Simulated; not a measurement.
**SiO2 (Ima2): converging the G0W0 gap**

Aim: see how the G0W0 gap of SiO2 (Ima2) on r2SCAN moves with empty bands and screening cutoff, and what each rung costs.

Program: an electronic-structure code. Level of theory: G0W0 on r2SCAN, plane waves, PAW. Results are calculated unless marked as measured.

### Step 1. Set-up

Symmetry: Ima2, No. 46, orthorhombic system. Conventional cell: a = 10.217 Å, b = 7.958 Å, c = 4.957 Å, α = 90.00°, β = 90.00°, γ = 90.00°. Si has 4 O at 1.61 to 1.62 Å nearest. O has 2 Si at 1.62 Å nearest. O has 2 Si at 1.61 Å nearest. Farther neighbours and most contacts between anions are not listed.

The cell and positions come from the Crystallography Open Database and are kept as given unless a step says otherwise.

### Step 2. 678 empty bands, screening to 130 eV

G0W0 replaces the xc potential by the self-energy, built once from these orbitals. Only a window of levels is corrected, while the sums run over the empty bands that the input names. This step takes hard PAW files.

input.yaml

```yaml
crystal:
  lattice:
    - [-5.1085, 3.97895, 2.47825]
    - [5.1085, -3.97895, 2.47825]
    - [5.1085, 3.97895, -2.47825]
  atoms:
    - { symbol: Si, position: [0.8566, 0.60183, 0.45843] }
    - { symbol: Si, position: [0.1434, 0.39817, 0.54157] }
    - { symbol: Si, position: [0.8566, 0.89817, 0.75477] }
    - { symbol: Si, position: [0.1434, 0.10183, 0.24523] }
    - { symbol: O, position: [0.87536, 0.7641, 0.26992] }
    - { symbol: O, position: [0.49418, 0.60544, 0.73008] }
    - { symbol: O, position: [0.87536, 0.10544, 0.61126] }
    - { symbol: O, position: [0.49418, 0.2641, 0.38874] }
    - { symbol: O, position: [0.9661, 0.79157, 0.67453] }
    - { symbol: O, position: [0.11704, 0.29157, 0.32547] }
    - { symbol: O, position: [0.09431, 0.59431, 0.5] }
    - { symbol: O, position: [0.09431, 0.09431, 0.0] }
kpoints:
  mp_grid: { grid: [4, 4, 4] }
hamiltonian:
  xc: r2scan
  pseudopotentials: { kind: paw, source: dft }
scf:
  occupations: { method: fixed }
gw:
  n_empty_bands: 678
  ecut_chi: 130.0
  qp_bands: [v4, c4]
  qp_kpoints: band_edges
  screening: { model: contour_deformation }
```

Launch:

```bash
dft run input.yaml --threads 16 --pin off --max-ram 82944MiB --backend cuda --events-out ev --progress --plain --runs-dir out --devices 1 --max-vram 78GiB
```

Numbers of over 12 decimals in the logs are rounded to 6 here.

The log of the run:

```text
GPUs: using 1 of 1 available (devices: 1).
Engine: dft, aarch64-unknown-linux-gnu
Pseudopotentials: kind: paw
Pseudopotential: Si, paw, valence charge 4, recommended cutoff 580 eV (meta_gga), Si.paw
Pseudopotential: O, paw, valence charge 6, recommended cutoff 1050 eV (meta_gga), O.paw
Functional definition: r2SCAN
  parameter k0 = 0.174
  parameter k1 = 0.065
  parameter a1 = 4.9479
  exchange = r2scan_x(k0 = k0, k1 = k1, a1 = a1)
  correlation = r2scan_c
concurrent solve slots: 9 of 16 are kept, ahead of what memory takes: no pass of the eigensolver takes more rounds on 9
[...]
Crystal: 12 atoms, lattice volume = 201.496 Å³
Basis set: ecut = 1050 eV, 15527 PW (Γ), exchange–correlation on 360×360×360 points (64 copies of the dense FFT grid, shifted against one another)
Bands: 44, of which v1, the nominal top of the filled ones, is band 32 counted from 1 (31 counted from 0)
Symmetry: 4 space group operations
Space group: Ima2 (ITA 46), of the structure as read, at distance tolerance 5.9e-5 Å
k-points: 18 of 64 (time reversal used)
Non-local potential: Si, projectors of the file, l = 0: 2, l = 1: 3, l = 2: 1
Non-local potential: O, projectors of the file, l = 0: 2, l = 1: 2, l = 2: 1
PAW form: soft (Blöchl's): semilocal exchange-correlation on the pseudo side does not see the compensation charge
PAW frozen core: Si, all of its file regenerated for the run's functional, with its waves, projectors, charges, couplings and local potential (the file was generated under x = pbe(κ = 0.804, μ = 0.219515), c = pbe(β = 0.066725))
PAW frozen core: O, regenerated for the run's functional (the file was generated under x = pbe(κ = 0.804, μ = 0.219515), c = pbe(β = 0.066725))
PAW one-centre angular grid: Si, 302 points (default); XC on 160 Gauss nodes
PAW one-centre angular grid: O, 302 points (default); XC on 160 Gauss nodes
Initial density: superposition of atomic densities (chi_scale 0.1, normalization cell, long waves kept (reshape's long-wave potential 0.04 eV rms))
Initial wavefunctions: pseudopotential atomic-orbital guess
[...]
Functional: x = r2scan, c = r2scan; τ floored in thin density (d = 2e-4 eV/Å³)
SCF iter   1: F=—  HF=-7128.022418 eV  |F-HF|=—  |Δ(HF+E_count)|=         —  Δρ=1.13e-1  dr2=2.34e1  dr2_τ=1.10e1  ethr=3.10e-3  ⟨swp⟩=5.6  Hψ=3767  notcnv=0  defer=169
preconditioner: auto → Resta (q_TF=auto, 2.254 Å⁻¹)  ε∞=2.2  [insulator: Δε(μ)=7.943 eV  Ē_g=18.985 eV  n_scr=44 (ndim 8)  ℏωp=20.9 eV  f_vac=0.247  ε∞_Penn≈2.2]
SCF iter   2: F=—  HF=-7122.091339 eV  |F-HF|=—  |Δ(HF+E_count)|=    5.93e0  Δρ=3.99e-2  dr2=1.35e0  dr2_τ=3.22e0  ethr=3.10e-3  ⟨swp⟩=4.1  Hψ=2108  notcnv=0  defer=167
SCF iter   3: F=—  HF=-7122.558152 eV  |F-HF|=—  |Δ(HF+E_count)|=   4.67e-1  Δρ=1.92e-2  dr2=4.11e-1  dr2_τ=7.83e-2  ethr=2.11e-3  ⟨swp⟩=2.9  Hψ=794  notcnv=0  defer=174
SCF iter   4: F=—  HF=-7122.637434 eV  |F-HF|=—  |Δ(HF+E_count)|=   7.93e-2  Δρ=1.59e-3  dr2=4.77e-3  dr2_τ=1.22e-3  ethr=6.42e-4  ⟨swp⟩=4.0  Hψ=1370  notcnv=0  defer=180
SCF iter   5: F=—  HF=-7122.642830 eV  |F-HF|=—  |Δ(HF+E_count)|=   5.40e-3  Δρ=6.03e-4  dr2=6.80e-4  dr2_τ=2.99e-4  ethr=7.45e-6  ⟨swp⟩=3.9  Hψ=1329  notcnv=0  defer=180
SCF iter   6: F=—  HF=-7122.643551 eV  |F-HF|=—  |Δ(HF+E_count)|=   7.21e-4  Δρ=3.64e-4  dr2=2.05e-4  dr2_τ=1.17e-4  ethr=1.06e-6  ⟨swp⟩=3.4  Hψ=1379  notcnv=0  defer=180
SCF iter   7: F=—  HF=-7122.643724 eV  |F-HF|=—  |Δ(HF+E_count)|=   1.73e-4  Δρ=7.27e-5  dr2=1.12e-5  dr2_τ=5.66e-6  ethr=3.20e-7  ⟨swp⟩=3.0  Hψ=1281  notcnv=0  defer=180
SCF iter   8: F=—  HF=-7122.643793 eV  |F-HF|=—  |Δ(HF+E_count)|=   6.88e-5  Δρ=1.37e-5  dr2=6.17e-7  dr2_τ=3.27e-8  ethr=1.75e-8  ⟨swp⟩=2.9  Hψ=1180  notcnv=0  defer=179
SCF iter   9: F=-7122.643801 eV  HF=-7122.643801 eV  |F-HF|=1.32e-7  |Δ(HF+E_count)|=   8.01e-6  Δρ=3.22e-6  dr2=1.66e-8  dr2_τ=4.64e-9  ethr=1.56e-10  ⟨swp⟩=19.1  Hψ=4911  notcnv=0
SCF 1 converged in 9 iterations: F = -7122.643801 eV  dr2 = 1.66e-8
  greatest PAW one-centre occupation: 0.518 electrons in one spin orbital (limit 2), on the O atom at site 7 (counted from 0), in its partial waves of l = 0
[...]
SCF converged after 9 iterations
[...]
10    36      9.0680    -5.4221    -2.7282    -9.2881  0.8856    10.2120    10.2058  root
    11    29     -1.3891   -25.9697     3.7901   -20.3697  0.8221    -3.2242    -3.1990  root
    11    30     -1.3492   -26.4504     3.7997   -20.8915  0.8222    -3.1315    -3.1084  root
    11    31     -0.8371   -26.4273     3.7492   -20.9648  0.8230    -2.5719    -2.5504  root
    11    32     -0.5743   -26.7949     3.7606   -21.3583  0.8232    -2.2703    -2.2502  root
    11    33      8.0070    -6.2498    -2.8359   -10.2650  0.8865     9.1926     9.1862  root
    11    34      9.0013    -4.6883    -2.5912    -8.2999  0.8916    10.0266    10.0217  root
    11    35      9.2119    -6.5426    -3.2651   -11.1818  0.8767    10.5957    10.5861  root
    11    36      9.2949    -7.0978    -3.2534   -11.7745  0.8748    10.7288    10.7182  root
    12    29     -1.3692   -26.1469     3.8000   -20.5545  0.8221    -3.1861    -3.1616  root
    12    30     -1.3293   -26.3402     3.8090   -20.7687  0.8215    -3.1153    -3.0918  root
    12    31     -0.7750   -26.4630     3.7516   -20.9988  0.8232    -2.5090    -2.4876  root
    12    32     -0.5392   -26.7758     3.7551   -21.3443  0.8235    -2.2356    -2.2156  root
    12    33      8.1251    -7.0222    -3.0097   -11.3610  0.8795     9.4627     9.4542  root
    12    34      8.3900    -4.0644    -2.3366    -7.2445  0.8999     9.2366     9.2335  root
    12    35      8.5340    -7.2427    -3.1267   -11.7437  0.8775     9.9176     9.9082  root
    12    36      9.3174    -6.6847    -3.3248   -11.4311  0.8744    10.7494    10.7389  root
    13    29     -1.4824   -25.9385     3.8057   -20.3176  0.8215    -3.3232    -3.2975  root
    13    30     -1.3122   -26.3503     3.8053   -20.7871  0.8216    -3.0935    -3.0701  root
    13    31     -0.6575   -26.5704     3.7551   -21.1203  0.8233    -2.3733    -2.3525  root
    13    32     -0.6072   -26.7473     3.7534   -21.3092  0.8235    -2.3121    -2.2918  root
    13    33      7.6727    -5.9588    -2.7147    -9.7991  0.8885     8.8039     8.7983  root
    13    34      8.8912    -6.4063    -2.9892   -10.6905  0.8804    10.1944    10.1862  root
    13    35      9.0114    -7.2725    -3.2780   -11.9915  0.8739    10.4630    10.4524  root
[...]
17    29     -1.4973   -25.9427     3.7802   -20.3593  0.8223    -3.3255    -3.3004  root
    17    30     -1.0968   -26.6524     3.7989   -21.1402  0.8220    -2.8318    -2.8102  root
    17    31     -0.6117   -26.5428     3.7541   -21.0923  0.8235    -2.3289    -2.3082  root
    17    32     -0.5889   -26.7338     3.7483   -21.2988  0.8237    -2.2958    -2.2756  root
    17    33      7.9277    -5.6259    -2.6635    -9.3821  0.8895     9.0257     9.0204  root
    17    34      7.9584    -7.2975    -3.0723   -11.7102  0.8795     9.3074     9.2988  root
    17    35      8.5711    -5.1144    -2.6205    -8.7798  0.8915     9.6209     9.6159  root
    17    36      8.9347    -6.8710    -2.9824   -11.1769  0.8785    10.2668    10.2581  root
```

Run time: 1.8 min. Hardware: 1 × NVIDIA GB200 (shared by 2 runs) with 16 threads of Arm Neoverse V2, shared host; peak memory 9.6 GiB; 5.6 min of CPU time.

Reading the cycles: dr2 is the Hartree energy of the density residual (eV), the measure of convergence; HF is the Harris–Foulkes estimate of the energy, which meets the free energy F at convergence.

This step gave:

```
bands summed                                 : 710
RPA ε∞ on this mesh (eigenvalues)            : 1.840, 1.888, 1.918
plane waves in the screening matrix          : 691
q-points in the mesh                         : 64
G0W0 gap on the mesh                         : 9.166 eV
k of the valence top                         : 0, -0.5, -0.5
k of the conduction bottom                   : 0, 0, 0
starting gap on the mesh                     : 6.475 eV
Z at the valence top                         : 0.8233
Z at the conduction bottom                   : 0.8943
least direct G0W0 gap on the computed points : 9.499 eV
```

The gap on the mesh goes from 6.47 eV to 9.17 eV, a correction of +2.69 eV. Between the two edge states, bare exchange in place of the xc potential would open the gap by 9.16 eV, and correlation takes back 6.47 eV.

### Step 3. 1392 empty bands, screening to 210 eV

Another rung: the empty bands reach about as high as the screening cutoff, so the two stay in balance.

Edit input.yaml of step 2 so:

```diff
@@ -26,4 +26,4 @@
 gw:
-  n_empty_bands: 678
-  ecut_chi: 130.0
+  n_empty_bands: 1392
+  ecut_chi: 210.0
   qp_bands: [v4, c4]
```

The log of the run:

```text
GPUs: using 1 of 1 available (devices: 1).
[...]
Crystal: 12 atoms, lattice volume = 201.496 Å³
Basis set: ecut = 1050 eV, 15527 PW (Γ), exchange–correlation on 360×360×360 points (64 copies of the dense FFT grid, shifted against one another)
Bands: 44, of which v1, the nominal top of the filled ones, is band 32 counted from 1 (31 counted from 0)
[... 1 set-up line as in the run before ...]
[...]
k-points: 18 of 64 (time reversal used)
[...]
SCF iter   1: F=—  HF=-7128.022418 eV  |F-HF|=—  |Δ(HF+E_count)|=         —  Δρ=1.13e-1  dr2=2.34e1  dr2_τ=1.10e1  ethr=3.10e-3  ⟨swp⟩=5.6  Hψ=3767  notcnv=0  defer=169
[...]
SCF iter   9: F=-7122.643801 eV  HF=-7122.643801 eV  |F-HF|=1.32e-7  |Δ(HF+E_count)|=   8.01e-6  Δρ=3.22e-6  dr2=1.66e-8  dr2_τ=4.64e-9  ethr=1.56e-10  ⟨swp⟩=19.1  Hψ=4911  notcnv=0
SCF 1 converged in 9 iterations: F = -7122.643801 eV  dr2 = 1.66e-8
[...]
SCF converged after 9 iterations
[...]
10    36      9.0680    -5.4221    -2.8224    -9.2881  0.8849    10.1167    10.1116  root
    11    29     -1.3891   -25.9697     3.5396   -20.3697  0.8191    -3.4829    -3.4495  root
    11    30     -1.3492   -26.4504     3.5400   -20.8915  0.8191    -3.3992    -3.3680  root
    11    31     -0.8371   -26.4273     3.4839   -20.9648  0.8199    -2.8449    -2.8157  root
    11    32     -0.5743   -26.7949     3.4873   -21.3583  0.8200    -2.5513    -2.5236  root
    11    33      8.0070    -6.2498    -2.9173   -10.2650  0.8856     9.1103     9.1049  root
    11    34      9.0013    -4.6883    -2.6730    -8.2999  0.8910     9.9440     9.9400  root
    11    35      9.2119    -6.5426    -3.3566   -11.1818  0.8761    10.5027    10.4945  root
[...]
17    33      7.9277    -5.6259    -2.7476    -9.3821  0.8886     8.9407     8.9362  root
    17    34      7.9584    -7.2975    -3.1611   -11.7102  0.8784     9.2173     9.2100  root
    17    35      8.5711    -5.1144    -2.7023    -8.7798  0.8908     9.5384     9.5342  root
    17    36      8.9347    -6.8710    -3.0817   -11.1769  0.8775    10.1661    10.1588  root
```

It took 4.4 min on 1 × NVIDIA GB200 (shared by 2 runs) with 16 threads; peak memory 16 GiB; 13 min of CPU time.

Numbers from this step:

* bands summed: 1424
* RPA ε∞ on this mesh (eigenvalues): 1.838, 1.884, 1.914
* plane waves in the screening matrix: 1405
* q-points in the mesh: 64
* G0W0 gap on the mesh: 9.390 eV
* k of the valence top: 0, -0.5, -0.5
* k of the conduction bottom: 0, 0, 0
* starting gap on the mesh: 6.475 eV
* Z at the valence top: 0.8201
* Z at the conduction bottom: 0.8934
* least direct G0W0 gap on the computed points: 9.711 eV

Against the run with 4×4×4 mesh, 678 empty bands, screening to 130 eV, hard PAW files, the gap moves by +0.22 eV.

### Step 4. Changing the k mesh: 6×6×6 mesh, 678 empty bands, screening to 130 eV, hard PAW files

A second mesh at equal bands and cutoff isolates the sampling error. Bands and cutoff differ from the step before, so it is read against an earlier run that matches them.

Edit input.yaml of step 3 so:

```diff
@@ -19,3 +19,3 @@
 kpoints:
-  mp_grid: { grid: [4, 4, 4] }
+  mp_grid: { grid: [6, 6, 6] }
 hamiltonian:
@@ -26,4 +26,4 @@
 gw:
-  n_empty_bands: 1392
-  ecut_chi: 210.0
+  n_empty_bands: 678
+  ecut_chi: 130.0
   qp_bands: [v4, c4]
```

The log of the run:

```text
GPUs: using 1 of 1 available (devices: 1).
[...]
Crystal: 12 atoms, lattice volume = 201.496 Å³
Basis set: ecut = 1050 eV, 15527 PW (Γ), exchange–correlation on 360×360×360 points (64 copies of the dense FFT grid, shifted against one another)
Bands: 44, of which v1, the nominal top of the filled ones, is band 32 counted from 1 (31 counted from 0)
[... 1 set-up line as in the run before ...]
[...]
k-points: 46 of 216 (time reversal used)
[...]
39    34      8.6920    -7.1959    -3.1066   -11.6783  0.8772    10.0772    10.0677  root
    39    35      8.8664    -8.1524    -3.4595   -13.1540  0.8706    10.4209    10.4086  root
[...]
45    33      7.9276    -5.6276    -2.6617    -9.3814  0.8895     9.0250     9.0197  root
    45    34      7.9584    -7.3010    -3.0706   -11.7102  0.8795     9.3056     9.2970  root
    45    35      8.5710    -5.1166    -2.6188    -8.7804  0.8916     9.6211     9.6161  root
    45    36      8.9346    -6.8725    -2.9815   -11.1767  0.8785    10.2661    10.2574  root
[key lines of the parts left out:]
SCF converged after 9 iterations
```

Elapsed: 11 min, on 1 × NVIDIA GB200 (shared by 2 runs) with 16 threads; peak memory 17 GiB.

Numbers from this step:

```
bands summed                                 : 710
RPA ε∞ on this mesh (eigenvalues)            : 1.840, 1.888, 1.918
plane waves in the screening matrix          : 691
G0W0 gap on the mesh                         : 9.162 eV
k of the valence top                         : 0, -0.5, -0.5
k of the conduction bottom                   : 0, 0, 0
starting gap on the mesh                     : 6.475 eV
least direct G0W0 gap on the computed points : 9.494 eV
```

Against the run with 4×4×4 mesh, 678 empty bands, screening to 130 eV, hard PAW files, the gap moves by −0.004 eV.

### Step 5. Convergence and cost

Times are wall times on 1 × NVIDIA GB200 (shared by 2 runs) with 16 threads of Arm Neoverse V2, shared host, good to a factor of about two.

```
 mesh     files            frequency  bands summed  cutoff (eV)  start (eV)  G0W0 (eV)     time  host memory (GiB)
4×4×4  hard PAW  contour deformation           710          130       6.475      9.166  1.8 min                9.6
4×4×4  hard PAW  contour deformation          1424          210       6.475      9.390  4.4 min                 16
6×6×6  hard PAW  contour deformation           710          130       6.475      9.162   11 min                 17
```

The parts of the quasiparticle energy at the two band edges (eV; QP = start + Σx + Σc − Vxc):

```
       run               edge  start      Σx     Σc     Vxc     Z     QP
 710 bands        valence top  -0.50  -26.85   3.76  -21.42  0.82  -2.17
 710 bands  conduction bottom   5.97   -5.62  -2.71   -9.35  0.89   6.99
1424 bands        valence top  -0.50  -26.85   3.48  -21.42  0.82  -2.45
1424 bands  conduction bottom   5.97   -5.62  -2.76   -9.35  0.89   6.94
```

### Step 6. Results

* 710 bands, 130 eV: 9.166 eV
* 1424 bands, 210 eV: 9.390 eV
* estimated limit in bands and cutoff: 9.61 eV
* mesh and start: 4×4×4, r2SCAN

What this shows: A line in one over the bands through the two rungs gives 9.61 eV, +0.22 eV from the top rung; with two points alone it is an unchecked estimate. The rungs stand 0.45 eV (710 bands) and 0.22 eV (1424 bands) from it. From 710 to 1424 bands the gap moves by +0.22 eV while the time grows 2.4-fold. Σc changes by −0.28 eV at the valence top and −0.05 eV at the conduction bottom, so the valence edge carries most of the change. On the 6×6×6 mesh in place of 4×4×4 the gap differs by −0.004 eV, of which +0.00 eV is already in the start. Gaps are over the mesh's points; an edge off the mesh would be missed.

[Paths, hosts, dates, memory and timing lines, banners, echoed tables and standing remarks are left out of the program output.]

[Logs are printed without paths, hosts, clocks, repeated set-up lines and the standing remarks that a program may print on its own settings, such as how far it seeks lower states.]

[Runs of the session that timed out or met a known fault of the program may be left out.]

[Cells called generated may have been cut or substituted from an entry of the Crystallography Open Database or the Materials Project.]

[Hosts, paths, dates, database ids (printed as entryN), source tags and the programs' standing remarks are cut or masked in the printed files.]
